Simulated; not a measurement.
# Charge state +3 of V_N in GaN (P6_3mc)

How does the lattice of GaN (P6_3mc) respond to V_N at charge +3, and which states lie at the filling edge? The model is a cell of 72 host atoms with 1 N taken out.

Method: plane-wave PAW DFT, r2SCAN and HSE06; relaxation and single points of a defect supercell at fixed charge in a uniform background.

## 1. Starting point

The cell holds 71 atoms: 36 Ga and 35 N. Its edges and angles: a = 9.550 Å, b = 9.550 Å, c = 10.368 Å, α = 90.0°, β = 90.0°, γ = 120.0°. It derives from GaN (space group P6_3mc). Nearest the centre at fractional (0.556, 0.444, 0.438): Ga57 at 1.95 Å, Ga26 at 1.95 Å, Ga34 at 1.95 Å, Ga33 at 1.95 Å, N59 at 3.18 Å, N28 at 3.18 Å, N35 at 3.18 Å, N32 at 3.18 Å. The cell carries charge +3.

Coordinates:

```xyz
71
Lattice="9.5498 0.0000 0.0000 -4.7749 8.2704 0.0000 0.0000 0.0000 10.3677" Properties=species:S:1:pos:R:3 pbc="T T T"
Ga    1.5916    0.9189    2.5873
Ga    0.0000    1.8378    5.1792
N     1.5916    0.9189    4.5405
N     0.0000    1.8378    1.9486
Ga    1.5916    0.9189    7.7711
Ga    0.0000    1.8378   10.3630
N     1.5916    0.9189    9.7243
N     0.0000    1.8378    7.1324
Ga    0.0000    3.6757    2.5873
Ga   -1.5917    4.5947    5.1792
N     0.0000    3.6757    4.5405
N    -1.5917    4.5947    1.9486
Ga    0.0000    3.6757    7.7711
Ga   -1.5917    4.5947   10.3630
N     0.0000    3.6757    9.7243
N    -1.5917    4.5947    7.1324
Ga   -1.5917    6.4325    2.5873
Ga   -3.1833    7.3515    5.1792
N    -1.5917    6.4325    4.5405
N    -3.1833    7.3515    1.9486
Ga   -1.5917    6.4325    7.7711
Ga   -3.1833    7.3515   10.3630
N    -1.5917    6.4325    9.7243
N    -3.1833    7.3515    7.1324
Ga    4.7750    0.9189    2.5873
Ga    3.1832    1.8378    5.1792
N     4.7750    0.9189    4.5405
N     3.1832    1.8378    1.9486
Ga    4.7750    0.9189    7.7711
Ga    3.1832    1.8378   10.3630
N     4.7750    0.9189    9.7243
N     3.1832    1.8378    7.1324
Ga    3.1833    3.6757    2.5873
Ga    1.5916    4.5947    5.1792
N     1.5916    4.5947    1.9486
Ga    3.1833    3.6757    7.7711
Ga    1.5916    4.5947   10.3630
N     3.1833    3.6757    9.7243
N     1.5916    4.5947    7.1324
Ga    1.5917    6.4325    2.5873
Ga    0.0000    7.3515    5.1792
N     1.5917    6.4325    4.5405
N     0.0000    7.3515    1.9486
Ga    1.5917    6.4325    7.7711
Ga    0.0000    7.3515   10.3630
N     1.5917    6.4325    9.7243
N     0.0000    7.3515    7.1324
Ga    7.9582    0.9189    2.5873
Ga    6.3666    1.8378    5.1792
N     7.9582    0.9189    4.5405
N     6.3666    1.8378    1.9486
Ga    7.9582    0.9189    7.7711
Ga    6.3666    1.8378   10.3630
N     7.9582    0.9189    9.7243
N     6.3666    1.8378    7.1324
Ga    6.3666    3.6757    2.5873
Ga    4.7749    4.5947    5.1792
N     6.3666    3.6757    4.5405
N     4.7749    4.5947    1.9486
Ga    6.3666    3.6757    7.7711
Ga    4.7749    4.5947   10.3630
N     6.3666    3.6757    9.7243
N     4.7749    4.5947    7.1324
Ga    4.7749    6.4325    2.5873
Ga    3.1833    7.3515    5.1792
N     4.7749    6.4325    4.5405
N     3.1833    7.3515    1.9486
Ga    4.7749    6.4325    7.7711
Ga    3.1833    7.3515   10.3630
N     4.7749    6.4325    9.7243
N     3.1833    7.3515    7.1324
```

The host's dielectric constants go in as inputs: (5.83, 5.83, 6.02) for the electrons alone, (10.10, 10.10, 11.19) with the ions, computed on the host (DFPT, PBEsol).

The cell's shortest repeat is 9.5 Å.

## 2. Relaxation, r2SCAN

Each atom starts 0.05 Å or so off its site in a random direction: a symmetric start keeps its symmetry, and would miss off-centre moves and Jahn–Teller distortions. Forces are taken at one point at (¼, ¼, ¼). The cell holds 3 electrons fewer than the neutral one, with a uniform background that keeps it neutral on the whole.

File qp3.relax/input.yaml:

```yaml
crystal:
  lattice:
    - [3.18327261, 0.0, 0.0]
    - [-1.5916363, 2.75679494, 0.0]
    - [0.0, 0.0, 5.18383173]
  atoms:
    - { symbol: Ga, position: [0.666667, 0.333333, 0.499106] }
    - { symbol: Ga, position: [0.333333, 0.666667, 0.999106] }
    - { symbol: "N", position: [0.666667, 0.333333, 0.875894] }
    - { symbol: "N", position: [0.333333, 0.666667, 0.375894] }
  supercell: [3, 3, 2]
  defects: [{ vacancy: 34 }]
total_charge: 3
basis:
  ecutwfc: 500
  xc_grid: 2
hamiltonian:
  xc: r2scan
  pseudopotentials: { kind: paw, paw: { folder: soft_1 } }
kpoints:
  mp_grid: { grid: [1, 1, 1], shift: [0.25, 0.25, 0.25] }
scf:
  occupations: { method: fixed }
  max_iter: 80
output:
  forces: true
  charged_corrections:
    epsilon: [5.83, 5.83, 6.02]
    static_epsilon: [10.1, 10.1, 11.19]
    defect_position: [0.555556, 0.444444, 0.437947]
relax:
  f_tol: 0.02
  max_steps: 60
  random_displacement: { amplitude: 0.05, seed: 2141 }
checkpoint:
  write: "../qp3.relax.run"
  compress: false
  write_wavefunctions: true
  write_every: 100000
```

Launch:

```sh
> dft run input.yaml --threads 32 --pin off --max-ram 84787MiB --backend cuda --events-out ev --progress --plain --runs-dir out --max-vram 78GiB
```

Numbers of over 12 decimals in the logs are rounded to 6 here.

Log:

```text
[... repeated set-up lines and file paths are left out, and long positions are rounded to six places ...]
Engine: dft, aarch64-unknown-linux-gnu
Pseudopotentials: kind: paw
Pseudopotential: Ga, paw, valence charge 13, recommended cutoff 500 eV (meta_gga), soft_1/Ga.paw
Pseudopotential: N, paw, valence charge 5, recommended cutoff 500 eV (meta_gga), soft_1/N.paw
Functional definition: r2SCAN
  parameter k0 = 0.174
  parameter k1 = 0.065
  parameter a1 = 4.9479
  exchange = r2scan_x(k0 = k0, k1 = k1, a1 = a1)
  correlation = r2scan_c
[...]
Crystal: 71 atoms, lattice volume = 818.845 Å³
Basis set: ecut = 500 eV, 20899 PW (Γ), exchange–correlation on 144×144×160 points (8 copies of the dense FFT grid, shifted against one another)
Bands: 391, of which v1, the nominal top of the filled ones, is band 320 counted from 1 (319 counted from 0)
Symmetry: 1 space group operations
k-points: 1
Non-local potential: Ga, projectors of the file, l = 0: 2, l = 1: 2, l = 2: 3, l = 3: 1
Non-local potential: N, projectors of the file, l = 0: 2, l = 1: 2, l = 2: 1
PAW form: soft (Blöchl's): semilocal exchange-correlation on the pseudo side does not see the compensation charge
PAW frozen core: Ga, regenerated for the run's functional (the file was generated under x = pbe(κ = 0.804, μ = 0.219515), c = pbe(β = 0.066725))
PAW frozen core: N, regenerated for the run's functional (the file was generated under x = pbe(κ = 0.804, μ = 0.219515), c = pbe(β = 0.066725))
PAW one-centre angular grid: Ga, 590 points (default); XC on 160 Gauss nodes
PAW one-centre angular grid: N, 302 points (default); XC on 160 Gauss nodes
Initial density: superposition of atomic densities (chi_scale 0.1, normalization cell, long waves kept (reshape's long-wave potential 0.26 eV rms))
Initial wavefunctions: pseudopotential atomic-orbital guess
[...]
Functional: x = r2scan, c = r2scan; τ floored in thin density (d = 2e-4 eV/Å³)
SCF iter   1: F=—  HF=-150014.382189 eV  |Δ(HF+E_count)|=         —  Δρ=1.29e-1  dr2=1.04e2  dr2_τ=9.70e0  Hψ=1015
preconditioner: auto → Resta (q_TF=auto, 2.619 Å⁻¹)  ε∞=4.3  [insulator: Δε(μ)=0.850 eV  Ē_g=18.129 eV  n_scr=236 (ndim 8)  ℏωp=32.8 eV  f_vac=0.000  ε∞_Penn≈4.3]
SCF iter   2: F=—  HF=-149990.810032 eV  |Δ(HF+E_count)|=    2.36e1  Δρ=5.52e-2  dr2=1.64e1  dr2_τ=1.62e0  Hψ=752
[...]
SCF iter  14: F=-149990.554202 eV  HF=-149990.554205 eV  |Δ(HF+E_count)|=   1.48e-6  Δρ=1.89e-5  dr2=4.65e-6  dr2_τ=8.04e-8  Hψ=1039
SCF 1 converged in 14 iterations: F = -149990.554202 eV  dr2 = 4.65e-6
  greatest PAW one-centre occupation: 0.994 electrons in one spin orbital (limit 2), on the Ga atom at site 4 (counted from 0), in its partial waves of l = 2
relax step   1: F+E_penalty+E_count = -149990.55420177 eV  Δ(F+E_penalty+E_count) = +0.000e0 eV  max|allowed force component| = 1.491e0 eV/Å  Δτ_max = 0.0000 Å  (14 SCF iters, dr2 threshold 1.00e-5 eV, accepted)
[... the SCF cycles and remarks between the steps are left out from here to the last step ...]
relax step   2: F+E_penalty+E_count = -149992.15187690 eV  Δ(F+E_penalty+E_count) = -1.598e0 eV  max|allowed force component| = 1.520e0 eV/Å  Δτ_max = 0.1093 Å  (10 SCF iters, dr2 threshold 1.00e-4 eV, accepted)
relax step   3: F+E_penalty+E_count = -149993.77614736 eV  Δ(F+E_penalty+E_count) = -1.624e0 eV  max|allowed force component| = 1.180e0 eV/Å  Δτ_max = 0.1951 Å  (7 SCF iters, dr2 threshold 1.00e-4 eV, accepted)
relax step   4: F+E_penalty+E_count = -149994.17434812 eV  Δ(F+E_penalty+E_count) = -3.982e-1 eV  max|allowed force component| = 2.863e-1 eV/Å  Δτ_max = 0.1514 Å  (6 SCF iters, dr2 threshold 1.00e-4 eV, accepted)
relax step   5: F+E_penalty+E_count = -149994.19543958 eV  Δ(F+E_penalty+E_count) = -2.109e-2 eV  max|allowed force component| = 6.399e-2 eV/Å  Δτ_max = 0.0641 Å  (6 SCF iters, dr2 threshold 5.12e-6 eV, accepted)
relax step   6: F+E_penalty+E_count = -149994.19761972 eV  Δ(F+E_penalty+E_count) = -2.180e-3 eV  max|allowed force component| = 2.516e-2 eV/Å  Δτ_max = 0.0074 Å  (7 SCF iters, accepted)
[...]
SCF iter   1: F=—  HF=-149994.195065 eV  |Δ(HF+E_count)|=         —  Δρ=5.30e-4  dr2=7.93e-4  dr2_τ=1.86e-3  Hψ=886
[...]
SCF iter   6: F=-149994.198085 eV  HF=-149994.198085 eV  |Δ(HF+E_count)|=   6.52e-8  Δρ=1.99e-6  dr2=2.71e-8  dr2_τ=2.59e-9  Hψ=1067
SCF 7 converged in 6 iterations: F = -149994.198085 eV  dr2 = 2.71e-8
relax step   7: F+E_penalty+E_count = -149994.19808454 eV  Δ(F+E_penalty+E_count) = -4.648e-4 eV  max|allowed force component| = 4.838e-3 eV/Å  Δτ_max = 0.0031 Å  (6 SCF iters, accepted)
[...]
NSCF: frozen V_eff on 1 k-points
the band table was solved once a step of the walk had ended and its energy, with any forces and stress, was formed, with the checks that follow a solve (1877 applications of the Hamiltonian). They found nothing against the state; [...]
[...]
iter 1 solved again at ethr=4.23e-12 eV; its pass at ethr=3.10e-3 eV (dr2=2.70e-8 eV) is discarded
SCF iter   1: F=—  HF=-149994.198085 eV  |Δ(HF+E_count)|=         —  Δρ=1.99e-6  dr2=2.71e-8  dr2_τ=2.59e-9  Hψ=1406
[...]
SCF iter   2: F=-149994.198085 eV  HF=-149994.198085 eV  |Δ(HF+E_count)|=   1.48e-9  Δρ=9.17e-7  dr2=5.57e-9  dr2_τ=5.05e-10  Hψ=1036
SCF 8 converged in 2 iterations: F = -149994.198085 eV  dr2 = 5.57e-9
[...]
NSCF: frozen V_eff on 1 k-points
the band table was solved once a step of the walk had ended and its energy, with any forces and stress, was formed, with the checks that follow a solve (1444 applications of the Hamiltonian). They found nothing against the state; [...]
SCF converged after 2 iterations
Free energy (F): -149994.198085 eV
Harris-Foulkes:  -149994.198085 eV  (|F-HF|=4.02e-9)
Internal energy: -149994.198085 eV  (E = F + TS)
E sigma→0 (E₀):  -149994.198085 eV
Fermi energy:    9.059311 eV
--- Per-component energies (eV) ---
  E_band       = -638.595644
  E_kinetic    = 8490.059137
  E_local      = -52399.752468  (includes V_loc(G=0)·N_el)
  E_nonlocal   = -1952.171612
  E_hartree    = 33054.639139
  E_xc         = -4084.644956
  E_vxc        = -4918.746989  (∫ρ·V_xc dr)
  E_paw        = -76949.084357  (= ΣΔE_a)
  E_vpaw       = -16235.191714  (= ΣTr[D̂ρ^β])
  E_aug_tail   = 0.000965  (compensation charges beyond the density's cutoff)
  E_vtau       = 267.929529  (kinetic-family band-sum trace: ∫τ·v_τ [+ j·A + Jᵃ·Aᵃ] dr)
  E_ewald      = -56128.698813
  E_core_change = -24.545120  (= ΣΔE_core)
  E_smearing   = -0.000000  (= −TS)
  E_closure    = -0.000000  (closes the sum)
  E_deformation_potential = 53.878636  (in the stress; not in F)
  Σ components = -149994.198085   (vs F -149994.198085, Δ=0.00e0)
--- Forces (eV/Å), atoms counted from 1 ---
  atom   1  Ga     0.00010154     0.00006449    -0.00051575
  atom   2  Ga     0.00061048    -0.00088805    -0.00079749
  [... 4 atoms left out ...]
  [... 65 more lines of this table ...]
  max |Σ_I F_I| component: 4.38e-3 eV/Å
--- Charged-cell corrections in eV (Makov–Payne, q = +3.000 e, ε = [10.100, 10.100, 11.190]) ---
  F (periodic)     = -149994.198085  (uncorrected; the corrections below are reported, never added to it)
  E_corr1          = +1.888893  (monopole, q²α_M/2ε̄L, of the cell on which ε is isotropic)
  F Makov-Payne    = -149992.309191  (F + E_corr1; no measured alignment; for a localised charge, not one spread in a band: unchecked)
  no potential alignment in this run, which stands beside a crystal: run the host's input off dft write-host-input, and read the two finished runs by dft place-levels (neither reads a slab, a wire or a sheet, whose cell leaves a vacuum)
--- Band table (eV) ---
  k-point 0: bands = ["-7.3828", "-7.2336", "-7.1921", "-7.0765", "-6.9157", "-6.8985", "-6.8793", "-6.8349", "-6.8245", "-6.7835", [... rest cut ...]
--- Relaxed structure (7 steps of the walk, 7 accepted, 0 SCFs on fresh bases) ---
  F+E_penalty+E_count = -149994.19808454 eV   max|allowed force component| = 4.838e-3 eV/Å
  atoms:
    - { symbol: Ga, position: [0.220526, 0.110425, 0.246407] }
    - { symbol: Ga, position: [0.108550, 0.221237, 0.501549] }
    [... 4 atoms left out ...]
  [... 65 more lines of this table ...]
```

Elapsed: 6.7 s, on 1 × NVIDIA GB200 with 32 threads of Arm Neoverse V2, shared host; peak memory 1.8 GiB.

Step by step:

| step | energy less that of the first step (eV) | largest force component (eV/Å) |
| --- | --- | --- |
| 1 | 0.0000 | 1.4914 |
| 2 | -1.5977 | 1.5201 |
| 3 | -3.2219 | 1.1803 |
| 4 | -3.6201 | 0.2863 |
| 5 | -3.6412 | 0.0640 |
| 6 | -3.6434 | 0.0252 |
| 7 | -3.6439 | 0.0048 |

The atoms that moved most (Å, from the sites as typed, ahead of the random displacement, the mean shift of all atoms taken out):

| atom | dx | dy | dz | length |
| --- | --- | --- | --- | --- |
| Ga33 | 0.003 | -0.002 | -0.451 | 0.451 |
| Ga34 | -0.305 | 0.176 | 0.133 | 0.376 |
| Ga57 | 0.301 | 0.177 | 0.132 | 0.373 |
| Ga26 | -0.003 | -0.349 | 0.132 | 0.373 |
| Ga37 | -0.036 | 0.021 | -0.053 | 0.068 |
| Ga30 | -0.003 | -0.038 | -0.054 | 0.066 |
| Ga61 | 0.031 | 0.022 | -0.054 | 0.066 |
| Ga60 | 0.031 | -0.025 | 0.030 | 0.050 |

The largest force component ends at 0.0048 eV/Å, within the tolerance of 0.02 eV/Å. The energy fell by 3.64 eV, counted from the randomly displaced start.

The atoms nearest to the centre after the run:

| atom | distance (Å) |
| --- | --- |
| Ga26 | 2.316 |
| Ga57 | 2.318 |
| Ga34 | 2.320 |
| Ga33 | 2.409 |
| N27 | 3.173 |
| N58 | 3.174 |
| N3 | 3.176 |
| N66 | 3.179 |
| N11 | 3.179 |
| N42 | 3.180 |
| N39 | 3.188 |
| N32 | 3.190 |
| N63 | 3.191 |
| N35 | 3.193 |
| N28 | 3.197 |
| N59 | 3.198 |

## 3. Single point on the relaxed structure

Defect states can disperse in a cell of this size, so the energy is taken again at a 2×2×2 shifted mesh, on the relaxed structure. This run also reports how far each state near the gap is spread.

The sampling is now a 2×2×2 shifted mesh.

File qp3.semi/input.yaml:

```yaml
crystal:
  checkpoint: "../qp3.relax.run"
  host: checkpoint
total_charge: 3
basis:
  ecutwfc: 500
  xc_grid: 2
hamiltonian:
  xc: r2scan
  pseudopotentials: { kind: paw, paw: { folder: soft_1 } }
kpoints:
  mp_grid: { grid: [2, 2, 2], shift: [0.5, 0.5, 0.5] }
scf:
  occupations: { method: fixed }
  max_iter: 80
output:
  forces: true
  charged_corrections:
    epsilon: [5.83, 5.83, 6.02]
    static_epsilon: [10.1, 10.1, 11.19]
    defect_position: [0.555556, 0.444444, 0.437947]
  eigenvalues: true
  eigenstates: { localisation: true }
checkpoint:
  read: "../qp3.relax.run"
  write: "../qp3.semi.run"
  compress: false
  write_wavefunctions: false
  write_every: 100000
```

Log:

```text
[...]
crystal.checkpoint: the structure is that of <dir>, a `relax` run, at its step 7: its result, under r2scan at a charge of 3 e; 71 atoms read, 0 with a starting moment; crystal.structure_sha256 for this input is
[...]
device memory: the entry about to start is reckoned to put 14.6 GiB on a device that reports 172.2 GiB free (of which the cap on the GPU budget leaves the run 78.0 GiB)
GPU FFT provider: cuFFT
GPU libraries: cuBLAS 13.8.1, cuFFT 12.4.0, cuSOLVER 12.3.2
GPU matrix products: emulated (plane waves: as basis.precision tells), large ones in fixed point in workspaces of 1.00 GiB
Crystal: 71 atoms, lattice volume = 818.845 Å³
Basis set: ecut = 500 eV, 20899 PW (Γ), exchange–correlation on 144×144×160 points (8 copies of the dense FFT grid, shifted against one another)
Bands: 391, of which v1, the nominal top of the filled ones, is band 320 counted from 1 (319 counted from 0)
Symmetry: 1 space group operations
[...]
k-points: 4 of 8 (time reversal used)
[...]
Stability of the state it starts from, as read at its close in the unpolarized treatment: not read negative (Ritz values of 1 − χ₀K, real part plus size of imaginary part, from 1.1 to 1.3, by its mixing steps under no symmetry)
[...]
GPU buffer pool allocated for 414720 grid points (all kernels)
GPU transforms: local potential: pruned to the plane-wave sphere, on 72×72×75; band sums: pruned to the plane-wave sphere, on 72×72×80
[...]
SCF iter   8: F=-149992.702003 eV  HF=-149992.702003 eV  |Δ(HF+E_count)|=   1.27e-8  Δρ=9.60e-7  dr2=9.19e-9  dr2_τ=3.00e-10  Hψ=6961
SCF 1 converged in 8 iterations: F = -149992.702003 eV  dr2 = 9.19e-9
[...]
SCF converged after 8 iterations
Free energy (F): -149992.702003 eV
[...]
Internal energy: -149992.702003 eV  (E = F + TS)
E sigma→0 (E₀):  -149992.702003 eV
Fermi energy:    9.268554 eV
[...]
--- Forces (eV/Å), atoms counted from 1 ---
  atom   1  Ga    -0.00954979    -0.00155336     0.01138845
  atom   2  Ga     0.01293235    -0.01365326     0.00426113
  atom   3  N      0.01925075    -0.02759973     0.01274709
  [... 3 atoms left out ...]
  [... 65 more lines of this table ...]
  max |Σ_I F_I| component: 5.48e-3 eV/Å
[...]
F Makov-Payne    = n/a  (the rows are of the electrons' constant alone; dft place-levels tells what screens the charge)
[...]
--- Band table (eV) ---
[...]
```

Run time: 3.3 s. Hardware: 1 × NVIDIA GB200 with 32 threads; peak memory 1.7 GiB; 25 s of CPU time.

In the SCF lines HF is the Harris–Foulkes energy and dr2 the Hartree energy of the density residual, in eV; the loop may stop once dr2 is under the threshold and the program's other checks hold. Hψ counts applications of the Hamiltonian.

Under r2SCAN at a 2×2×2 shifted mesh the largest force component on this structure is 0.04 eV/Å.

States next to the filling edge at the first k-point, on the run's own zero (eigenstates.tsv). The participation number counts the atoms that a state is spread over, of 71; bands count from 0.

| spin | band | energy (eV) | occupation | participation | largest share on | share |
| --- | --- | --- | --- | --- | --- | --- |
| both | 314 | 8.635 | 2.00 | 36.4 | N4 | 0.06 |
| both | 315 | 8.738 | 2.00 | 40.1 | N46 | 0.05 |
| both | 316 | 8.750 | 2.00 | 38.2 | N62 | 0.06 |
| both | 317 | 8.813 | 2.00 | 36.5 | N12 | 0.05 |
| both | 318 | 9.001 | 2.00 | 40.9 | N50 | 0.04 |
| both | 319 | 9.079 | 2.00 | 35.2 | N23 | 0.06 |
| both | 320 | 10.907 | 0.00 | 11.8 | Ga34 | 0.16 |
| both | 321 | 12.877 | 0.00 | 19.7 | Ga57 | 0.14 |
| both | 322 | 13.263 | 0.00 | 25.7 | Ga34 | 0.10 |
| both | 323 | 13.352 | 0.00 | 17.7 | Ga34 | 0.16 |
| both | 324 | 13.507 | 0.00 | 19.8 | Ga33 | 0.16 |

Under r2SCAN at the first k-point of a 2×2×2 shifted mesh, the highest filled state is spread over 35 of 71 atoms, and the lowest empty one, 1.83 eV above it, is spread over 12 of 71 atoms.

[end of part 1 of 2]

[Logs are printed without paths, hosts, clocks, repeated set-up lines and the standing remarks that a program may print on its own settings, such as how far it seeks lower states.]

[Hosts, paths, dates, database ids (printed as entryN), source tags and the programs' standing remarks are cut or masked in the printed files.]

[A defect's name tells the site on which it was built; relaxed atoms can leave that site.]

[For some hosts the program warned that the k-mesh of the response run may be too coarse for force constants and the static dielectric constant; such warnings are not shown here.]
